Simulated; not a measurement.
# V_F (−1) in a 54-atom cell of LiF (Fm-3m), part 2 of 2

Aim: the structure, spin and electronic states of V_F in LiF (Fm-3m) with charge −1. The model is a cell of 54 host atoms with 1 F taken out.

Plane-wave PAW DFT, PBEsol and r2SCAN; relaxation and single points of a defect supercell at fixed charge in a uniform background.

So far: The starting structure; Relaxation, PBEsol.

### Step 3. Single point on the relaxed structure

Level of this step: plane-wave PAW DFT, PBEsol; single point of a charged defect supercell on the structure relaxed with PBEsol; PAW set soft_1.

The relaxed structure is kept and the sampling changed to a 2×2×2 shifted mesh. This run also reports how far each state near the gap is spread.

The sampling is now a 2×2×2 shifted mesh.

qm1.point/input.yaml

```yaml
crystal:
  checkpoint: "../qm1.relax.run"
  host: checkpoint
total_charge: -1
basis:
  ecutwfc: 420
  xc_grid: 2
hamiltonian:
  xc: pbesol
  pseudopotentials: { kind: paw, paw: { folder: soft_1 }, xc_functional: pbe }
kpoints:
  mp_grid: { grid: [2, 2, 2], shift: [0.5, 0.5, 0.5] }
scf:
  occupations: { method: fermi_dirac, width: 0.01 }
  max_iter: 80
output:
  forces: true
  eigenvalues: true
  charged_corrections:
    epsilon: 2.09
    static_epsilon: 9.46
    defect_position: [0.5, 0.5, 0.5]
  eigenstates: { localisation: true }
  populations: true
  band_densities: [{ bands: [v1, v1] }, { bands: [c1, c1] }]
  write_density: true
  write_potential: true
  volumetric_format: npy
checkpoint:
  read: "../qm1.relax.run"
  write: "../qm1.point.run"
  compress: false
  write_wavefunctions: false
  write_every: 100000
```

Launch:

```sh
$ dft run input.yaml --threads 4 --pin off --max-ram 7536MiB --backend cpu --events-out ev --progress --plain --runs-dir out
```

Numbers of over 12 decimals in the logs are rounded to 6 here.

The log of the run:

```text
[...]
crystal.checkpoint: the structure is that of <dir>, a `relax` run, at its step 5: its result, under pbesol at a charge of -1 e; 53 atoms read, 0 with a starting moment; crystal.structure_sha256 for this input is
[...]
Crystal: 53 atoms, lattice volume = 434.138 Å³
Basis set: ecut = 420 eV, 8441 PW (Γ), exchange–correlation on 120×120×120 points (8 copies of the dense FFT grid, shifted against one another)
Bands: 185, of which v1, the nominal top of the filled ones, is band 132 counted from 1 (131 counted from 0)
Symmetry: 1 space group operations
[...]
k-points: 4 of 8 (time reversal used)
[...]
SCF iter   6: F=-26364.496255 eV  HF=-26364.496255 eV  |F-HF|=1.97e-8  |Δ(HF+E_count)|=   4.82e-7  Δρ=4.20e-6  dr2=7.23e-8  ethr=3.79e-11  ⟨swp⟩=20.2  Hψ=5906  notcnv=0
SCF 1 converged in 6 iterations: F = -26364.496255 eV  dr2 = 7.23e-8
[...]
SCF converged after 6 iterations
Free energy (F): -26364.496255 eV
[...]
Internal energy: -26364.496255 eV  (E = F + TS)
E sigma→0 (E₀):  -26364.496255 eV
Fermi energy:    9.015832 eV
[...]
--- Forces (eV/Å), atoms counted from 1 ---
  atom   1  Li    -0.00165511    -0.00114345    -0.00166841
  atom   2  F     -0.00046230    -0.00065788     0.00077813
  [... 7 atoms left out ...]
  atom  10  F      0.01622166    -0.01526372    -0.01465145
  [... 11 atoms left out ...]
  atom  22  F     -0.01656678     0.01831751    -0.01924941
  [... 3 atoms left out ...]
  atom  26  F     -0.01494947    -0.01578538     0.01103902
  [... 1 atom left out ...]
  atom  28  Li     0.00367212     0.00458121     0.04838778
  [... 2 atoms left out ...]
  atom  31  F     -0.00226041    -0.01820669     0.01612798
  atom  32  Li     0.00459686     0.04776195     0.00486185
  [... 1 atom left out ...]
  atom  34  Li    -0.04875365    -0.00409162     0.00004660
  [... 9 atoms left out ...]
  atom  44  Li     0.04702005     0.00446231     0.00581686
  [... 1 atom left out ...]
  atom  46  Li    -0.00365989    -0.04730530    -0.00527763
  [... 3 atoms left out ...]
  atom  50  Li    -0.00236174    -0.00486657    -0.04666946
  [... 3 atoms left out ...]
  max |Σ_I F_I| component: 2.82e-5 eV/Å
--- Charged-cell corrections in eV (Makov–Payne, q = -1.000 e, ε = 2.090 of the electrons, 9.460 with the ions) ---
[...]
E_corr1          = +1.314032  (monopole, q²α_M/2εL)
  F Makov-Payne    = n/a  (the rows are of the electrons' constant alone; dft place-levels tells what screens the charge)
[...]
--- Band table (eV) ---
[...]
[... further k-points left out ...]
--- Löwdin populations: 53 sites ---
  site symbol       q [e]
     0     Li      2.2255
     1      F      7.7235
  [... 7 atoms left out ...]
     9      F      7.7316
  [... 11 atoms left out ...]
    21      F      7.7316
  [... 3 atoms left out ...]
    25      F      7.7316
  [... 1 atom left out ...]
    27     Li      2.3962
  [... 2 atoms left out ...]
    30      F      7.7316
    31     Li      2.3961
  [... 1 atom left out ...]
    33     Li      2.3960
  [... 9 atoms left out ...]
    43     Li      2.3962
  [... 1 atom left out ...]
    45     Li      2.3962
  [... 3 atoms left out ...]
    49     Li      2.3962
  [... 3 atoms left out ...]
  spilling = 0.007375 (of n_electrons = 264.000000)
--- Band densities, each state counted as filled ---
  window                                       electrons  max residual (eV)  cut levels
  bands: [v1, v1]                               2.000000             3.3e-9           0
  bands: [c1, c1]                               2.000000             2.7e-4           0
```

Run time: 31 s. Hardware: 4 threads of Arm Neoverse V1, shared host; peak memory 1.7 GiB.

Under PBEsol at a 2×2×2 shifted mesh the largest force component on this structure is 0.05 eV/Å.

States next to the filling edge at the first k-point, on the run's own zero (eigenstates.tsv). The participation number counts the atoms that a state is spread over, of 53; bands count from 0.

| spin | band | energy (eV) | occupation | participation | largest share on | share |
| --- | --- | --- | --- | --- | --- | --- |
| both | 126 | 0.607 | 2.00 | 19.9 | F16 | 0.08 |
| both | 127 | 0.623 | 2.00 | 20.4 | F2 | 0.07 |
| both | 128 | 0.624 | 2.00 | 20.3 | F2 | 0.07 |
| both | 129 | 0.692 | 2.00 | 26.6 | F45 | 0.05 |
| both | 130 | 0.692 | 2.00 | 26.6 | F33 | 0.05 |
| both | 131 | 7.761 | 2.00 | 9.5 | Li28 | 0.13 |
| both | 132 | 10.151 | 0.00 | 48.5 | Li1 | 0.03 |
| both | 133 | 10.933 | 0.00 | 46.1 | Li46 | 0.03 |
| both | 134 | 11.233 | 0.00 | 35.8 | Li44 | 0.05 |
| both | 135 | 11.235 | 0.00 | 35.9 | Li28 | 0.05 |
| both | 136 | 11.484 | 0.00 | 48.6 | F2 | 0.03 |

Under PBEsol at the first k-point of a 2×2×2 shifted mesh, the highest filled state is spread over 9 of 53 atoms, and the lowest empty one, 2.39 eV above it, is spread over 49 of 53 atoms.

Valence electrons by atom (Löwdin), nearest atoms first, with the excess over far atoms of the same element, which can also hold differences between inequivalent host sites (the log counts sites from 0):

| atom | distance from the centre (Å) | electrons | excess |
| --- | --- | --- | --- |
| Li32 | 1.92 | 2.396 | 0.170 |
| Li44 | 1.92 | 2.396 | 0.170 |
| Li28 | 1.92 | 2.396 | 0.170 |
| Li50 | 1.92 | 2.396 | 0.170 |
| Li34 | 1.93 | 2.396 | 0.169 |
| Li46 | 1.93 | 2.396 | 0.170 |
| F26 | 2.89 | 7.732 | 0.008 |
| F10 | 2.89 | 7.732 | 0.008 |

Smooth density of the highest filled band in the ac plane at fractional y = 0.500, through the centre, with atoms of F within 0.45 Å of it.

Values in Å⁻³, 13 rows by 16 columns, each cell a mean:
```
0.00 0.00 0.00 0.00 0.00 0.00 0.00 0.00 0.00 0.00 0.00 0.00 0.00 0.00 0.00 0.00
0.00 0.01 0.02 0.01 0.00 0.00 0.00 0.01 0.02 0.00 0.00 0.00 0.00 0.00 0.00 0.00
0.00 0.00 0.02 0.04 0.00 0.01 0.00 0.02 0.04 0.00 0.00 0.00 0.00 0.00 0.00 0.00
0.00 0.00 0.00 0.00 0.01 0.03 0.04 0.03 0.01 0.00 0.00 0.00 0.00 0.00 0.00 0.00
0.00 0.00 0.00 0.01 0.03 0.06 0.09 0.09 0.07 0.03 0.01 0.00 0.00 0.00 0.00 0.00
0.00 0.00 0.01 0.01 0.02 0.07 0.12 0.14 0.13 0.09 0.04 0.01 0.01 0.01 0.00 0.00
0.00 0.01 0.02 0.04 0.01 0.05 0.10 0.14 0.15 0.13 0.08 0.03 0.01 0.05 0.01 0.00
0.00 0.00 0.00 0.00 0.00 0.02 0.05 0.10 0.13 0.12 0.09 0.04 0.01 0.00 0.00 0.00
0.00 0.00 0.00 0.00 0.00 0.00 0.01 0.03 0.06 0.08 0.06 0.03 0.01 0.00 0.00 0.00
0.00 0.00 0.00 0.00 0.00 0.00 0.00 0.01 0.01 0.02 0.02 0.01 0.00 0.00 0.00 0.00
0.00 0.00 0.00 0.00 0.00 0.00 0.00 0.02 0.04 0.00 0.00 0.00 0.02 0.05 0.00 0.00
0.00 0.00 0.00 0.00 0.00 0.00 0.00 0.01 0.01 0.00 0.00 0.00 0.00 0.00 0.01 0.00
0.00 0.00 0.00 0.00 0.00 0.00 0.00 0.00 0.00 0.00 0.00 0.00 0.00 0.00 0.00 0.00
```
Columns run along a (8.5 Å), rows up along c (8.5 Å). Atoms in or near the plane, at fractional coordinates: F at (0.17, 0.17), F at (0.16, 0.50), F at (0.16, 0.84), F at (0.50, 0.16), F at (0.50, 0.84), F at (0.84, 0.16), F at (0.84, 0.50), F at (0.83, 0.83).

Smooth density of the lowest empty band in the ac plane at fractional y = 0.500, through the centre, with atoms of F within 0.45 Å of it.

Ten steps, logarithmic in the rise over the least value, from '_' (0.03 × 1e-2 Å⁻³) to '@' (4.32 × 1e-2 Å⁻³), each cell a mean:
```
++==----==++++++==--....::--========--====++++++
==::::==::==++++==..::==::::======::..--::==++++
==::**%%##--==++==::++%%##==--====::==%%##====++
++--++@@@@**--++++--==%%@@**::====--==%%@@##::==
++==--##%%**::==++==::++##**::--====::**%%%%--==
++++==::--::..==++++==::....__--==++==::====..--
++++++++----==++++++++==::__..--==++++==--::::==
==++++++++++++++****++==--::::----==============
==----====++++******++++==--::::--------========
--....::::==++++++++++====--::::::..__::::--====
--__**%%**::--++++++++====------::__..****==::--
--..++@@%%==..--================--::..##@@##::::
--::--##%%++__::------========++====::++%%%%==..
------::==--__..::::----==++++++++++==::==++::..
======--::::::::::::::--==++++****++++==--::..--
==============----::::--==++++****++++++++======
==------========--::..::--++++**++++====++++++++
==::..::::==++====::____..--++++++==..::--==++++
++::++##**::======::--++==::==++++--::****--==++
++--++@@@@**::====::==%%%%**::==++----%%@@##::==
++==--##@@##::--==--::##@@%%::==++==::##@@%%==--
++++==--++++..--====----++**..--++++==--++**::--
++++++==--::::--====--::..__..--++++++==--::::==
++++++++++++========----------====++++++++====++
```
Columns run along a (8.5 Å), rows up along c (8.5 Å). Atoms in or near the plane, at fractional coordinates: F at (0.17, 0.17), F at (0.16, 0.50), F at (0.16, 0.84), F at (0.50, 0.16), F at (0.50, 0.84), F at (0.84, 0.16), F at (0.84, 0.50), F at (0.83, 0.83).

Valence density in the ac plane at fractional y = 0.500, through the centre, with atoms of F within 0.45 Å of it. It is the smooth field of the valence electrons, not physical close to the nuclei.

Ten even steps from '0' (0 e/Å³) to '9' (12 e/Å³), each cell a mean:
```
000000000000000000000000
001100000011000000010000
002640000025410000253100
002893000017940000179300
000363000002641000037510
000011000000110000001100
000000000000000000000000
000000000000000000000000
000000000000000000000000
000100000000000000010000
002530000000000000144100
002882000000000000169400
001473000000000000027510
000021000000000000001210
000000000000000000000000
000000000000000000000000
000000000000000000000000
000100000000000000000000
002430000013200000133000
002793000027830000169400
000374100004851000038610
000022000001220000002210
000000000000000000000000
000000000000000000000000
```
Columns run along a (8.5 Å), rows up along c (8.5 Å). Atoms in or near the plane, at fractional coordinates: F at (0.17, 0.17), F at (0.16, 0.50), F at (0.16, 0.84), F at (0.50, 0.16), F at (0.50, 0.84), F at (0.84, 0.16), F at (0.84, 0.50), F at (0.83, 0.83).

### Step 4. Single point, r2SCAN

r2SCAN on the same structure is run to see how far the result rests on the functional, though not on the errors that semilocal functionals share; the sampling changes too, to one point at (¼, ¼, ¼), so differences hold both changes.

The sampling is now one point at (¼, ¼, ¼).

qm1.r2scan/input.yaml

```yaml
crystal:
  checkpoint: "../qm1.relax.run"
  host: checkpoint
total_charge: -1
basis:
  ecutwfc: 500
  xc_grid: 2
hamiltonian:
  xc: r2scan
  pseudopotentials: { kind: paw, paw: { folder: soft_1 } }
kpoints:
  mp_grid: { grid: [1, 1, 1], shift: [0.25, 0.25, 0.25] }
scf:
  occupations: { method: fermi_dirac, width: 0.01 }
  max_iter: 80
output:
  forces: true
  eigenvalues: true
  charged_corrections:
    epsilon: 2.09
    static_epsilon: 9.46
    defect_position: [0.5, 0.5, 0.5]
checkpoint:
  write: "../qm1.r2scan.run"
  compress: false
  write_wavefunctions: false
  write_every: 100000
```

The log of the run:

```text
[...]
Crystal: 53 atoms, lattice volume = 434.138 Å³
Basis set: ecut = 500 eV, 11017 PW (Γ), exchange–correlation on 128×128×128 points (8 copies of the dense FFT grid, shifted against one another)
Bands: 185, of which v1, the nominal top of the filled ones, is band 132 counted from 1 (131 counted from 0)
Symmetry: 1 space group operations
[...]
k-points: 1
[...]
SCF iter   1: F=—  HF=-26666.578059 eV  |F-HF|=—  |Δ(HF+E_count)|=         —  Δρ=6.38e-2  dr2=1.45e1  dr2_τ=4.49e-1  ethr=3.10e-3  ⟨swp⟩=5.0  Hψ=725  notcnv=0  defer=32
[...]
SCF iter   3: F=—  HF=-26672.443521 eV  |F-HF|=—  |Δ(HF+E_count)|=    1.66e0  Δρ=1.47e-2  dr2=5.97e-1  dr2_τ=5.52e-2  ethr=1.71e-3  ⟨swp⟩=3.0  Hψ=313  notcnv=0  defer=17
[...]
atom   1  Li    -0.00136623    -0.00070302    -0.00133924
  atom   2  F     -0.00236382    -0.00250463    -0.00105651
  [... 7 atoms left out ...]
  atom  10  F      0.00590106    -0.01691287    -0.01628725
  [... 11 atoms left out ...]
  atom  22  F     -0.01835143     0.00810245    -0.02118253
  [... 3 atoms left out ...]
  atom  26  F     -0.01658493    -0.01752224     0.00040659
  [... 1 atom left out ...]
  atom  28  Li    -0.00117398    -0.00018370     0.02540643
  [... 2 atoms left out ...]
  atom  31  F     -0.00267955    -0.02032328     0.01816917
  atom  32  Li    -0.00014074     0.02470546     0.00028014
  [... 1 atom left out ...]
  atom  34  Li    -0.02563932    -0.00045483     0.00422245
  [... 9 atoms left out ...]
  atom  44  Li     0.02393343    -0.00042789     0.00122868
  [... 1 atom left out ...]
  atom  46  Li     0.00010325    -0.02415621    -0.00160724
  [... 3 atoms left out ...]
  atom  50  Li     0.00158918    -0.00138441    -0.02349010
  [... 3 atoms left out ...]
  max |Σ_I F_I| component: 1.37e-3 eV/Å
[...]
E_corr1          = +1.314032  (monopole, q²α_M/2εL)
[...]
--- Band table (eV) ---
[...]
[key lines of the parts left out:]
SCF converged after 9 iterations
Free energy (F): -26672.339419 eV
Fermi energy:    9.279760 eV
```

The job ended after 12 s (4 threads; peak memory 0.98 GiB; 44 s of CPU time).

Under r2SCAN at one point at (¼, ¼, ¼) the largest force component on this structure is 0.03 eV/Å. Filled and empty levels lie 2.99 eV apart, against 2.45 eV under PBEsol at the same k-points.

From the caveats of place-levels on the PBEsol run of this state at a 2×2×2 shifted mesh, each cut to its opening words:

- charge −1: its alignment with the host at atomic sites is doubtful: the cell is too small to show whether the defect's potential has decayed: take a larger one

### Step 5. Summary of results

* charge: −1
* total moment: none, the run has no spin polarisation
* energy gained in the first finished relaxation of this state as set up: 0.84 eV, from the randomly displaced start
* largest displacement from the ideal sites (PBEsol): 0.08 Å
* atoms nearest to the centre (PBEsol): Li 1.92, Li 1.92, Li 1.92, Li 1.92, Li 1.93, Li 1.93 Å
* correction by place-levels, image charge and alignment (PBEsol): 0.50 eV
* highest filled state at the first k-point: spread over 9 of 53 atoms
* lowest empty state at the first k-point: 2.39 eV above it, spread over 49 of 53 atoms

What this shows: At charge −1 the cell relaxes by 0.84 eV from its start (a figure that depends in part on that start) in its first finished relaxation; after the last one (PBEsol) atoms stand up to 0.08 Å from the ideal sites; at the first k-point the highest filled state is spread over 9 of 53 atoms and the lowest empty one lies 2.39 eV above it. place-levels (PBEsol) holds charge −1 at 0 μB, and puts (0/−1) at 7.51 eV above the valence top, with a gap of 9.06 eV. The energy fell by 0.842 eV from the randomly displaced start; against the sites as typed, Li50 ends farthest off, by 0.08 Å, once the mean shift is taken out. Against a neutral run at the same places, place-levels reads the difference in charge as narrow (0.68 Å where it is widest against the cell, wide from 1.20 Å); the carrier so read can be that of either run. Limits: the images are only 8.5 Å apart; PBEsol makes the gap too small and tends to spread out bound carriers.

[Logs are printed without paths, hosts, clocks, repeated set-up lines and the standing remarks that a program may print on its own settings, such as how far it seeks lower states.]

[Hosts, paths, dates, database ids (printed as entryN), source tags and the programs' standing remarks are cut or masked in the printed files.]

[A defect's name tells the site on which it was built; relaxed atoms can leave that site.]

[For some hosts the program warned that the k-mesh of the response run may be too coarse for force constants and the static dielectric constant; such warnings are not shown here.]
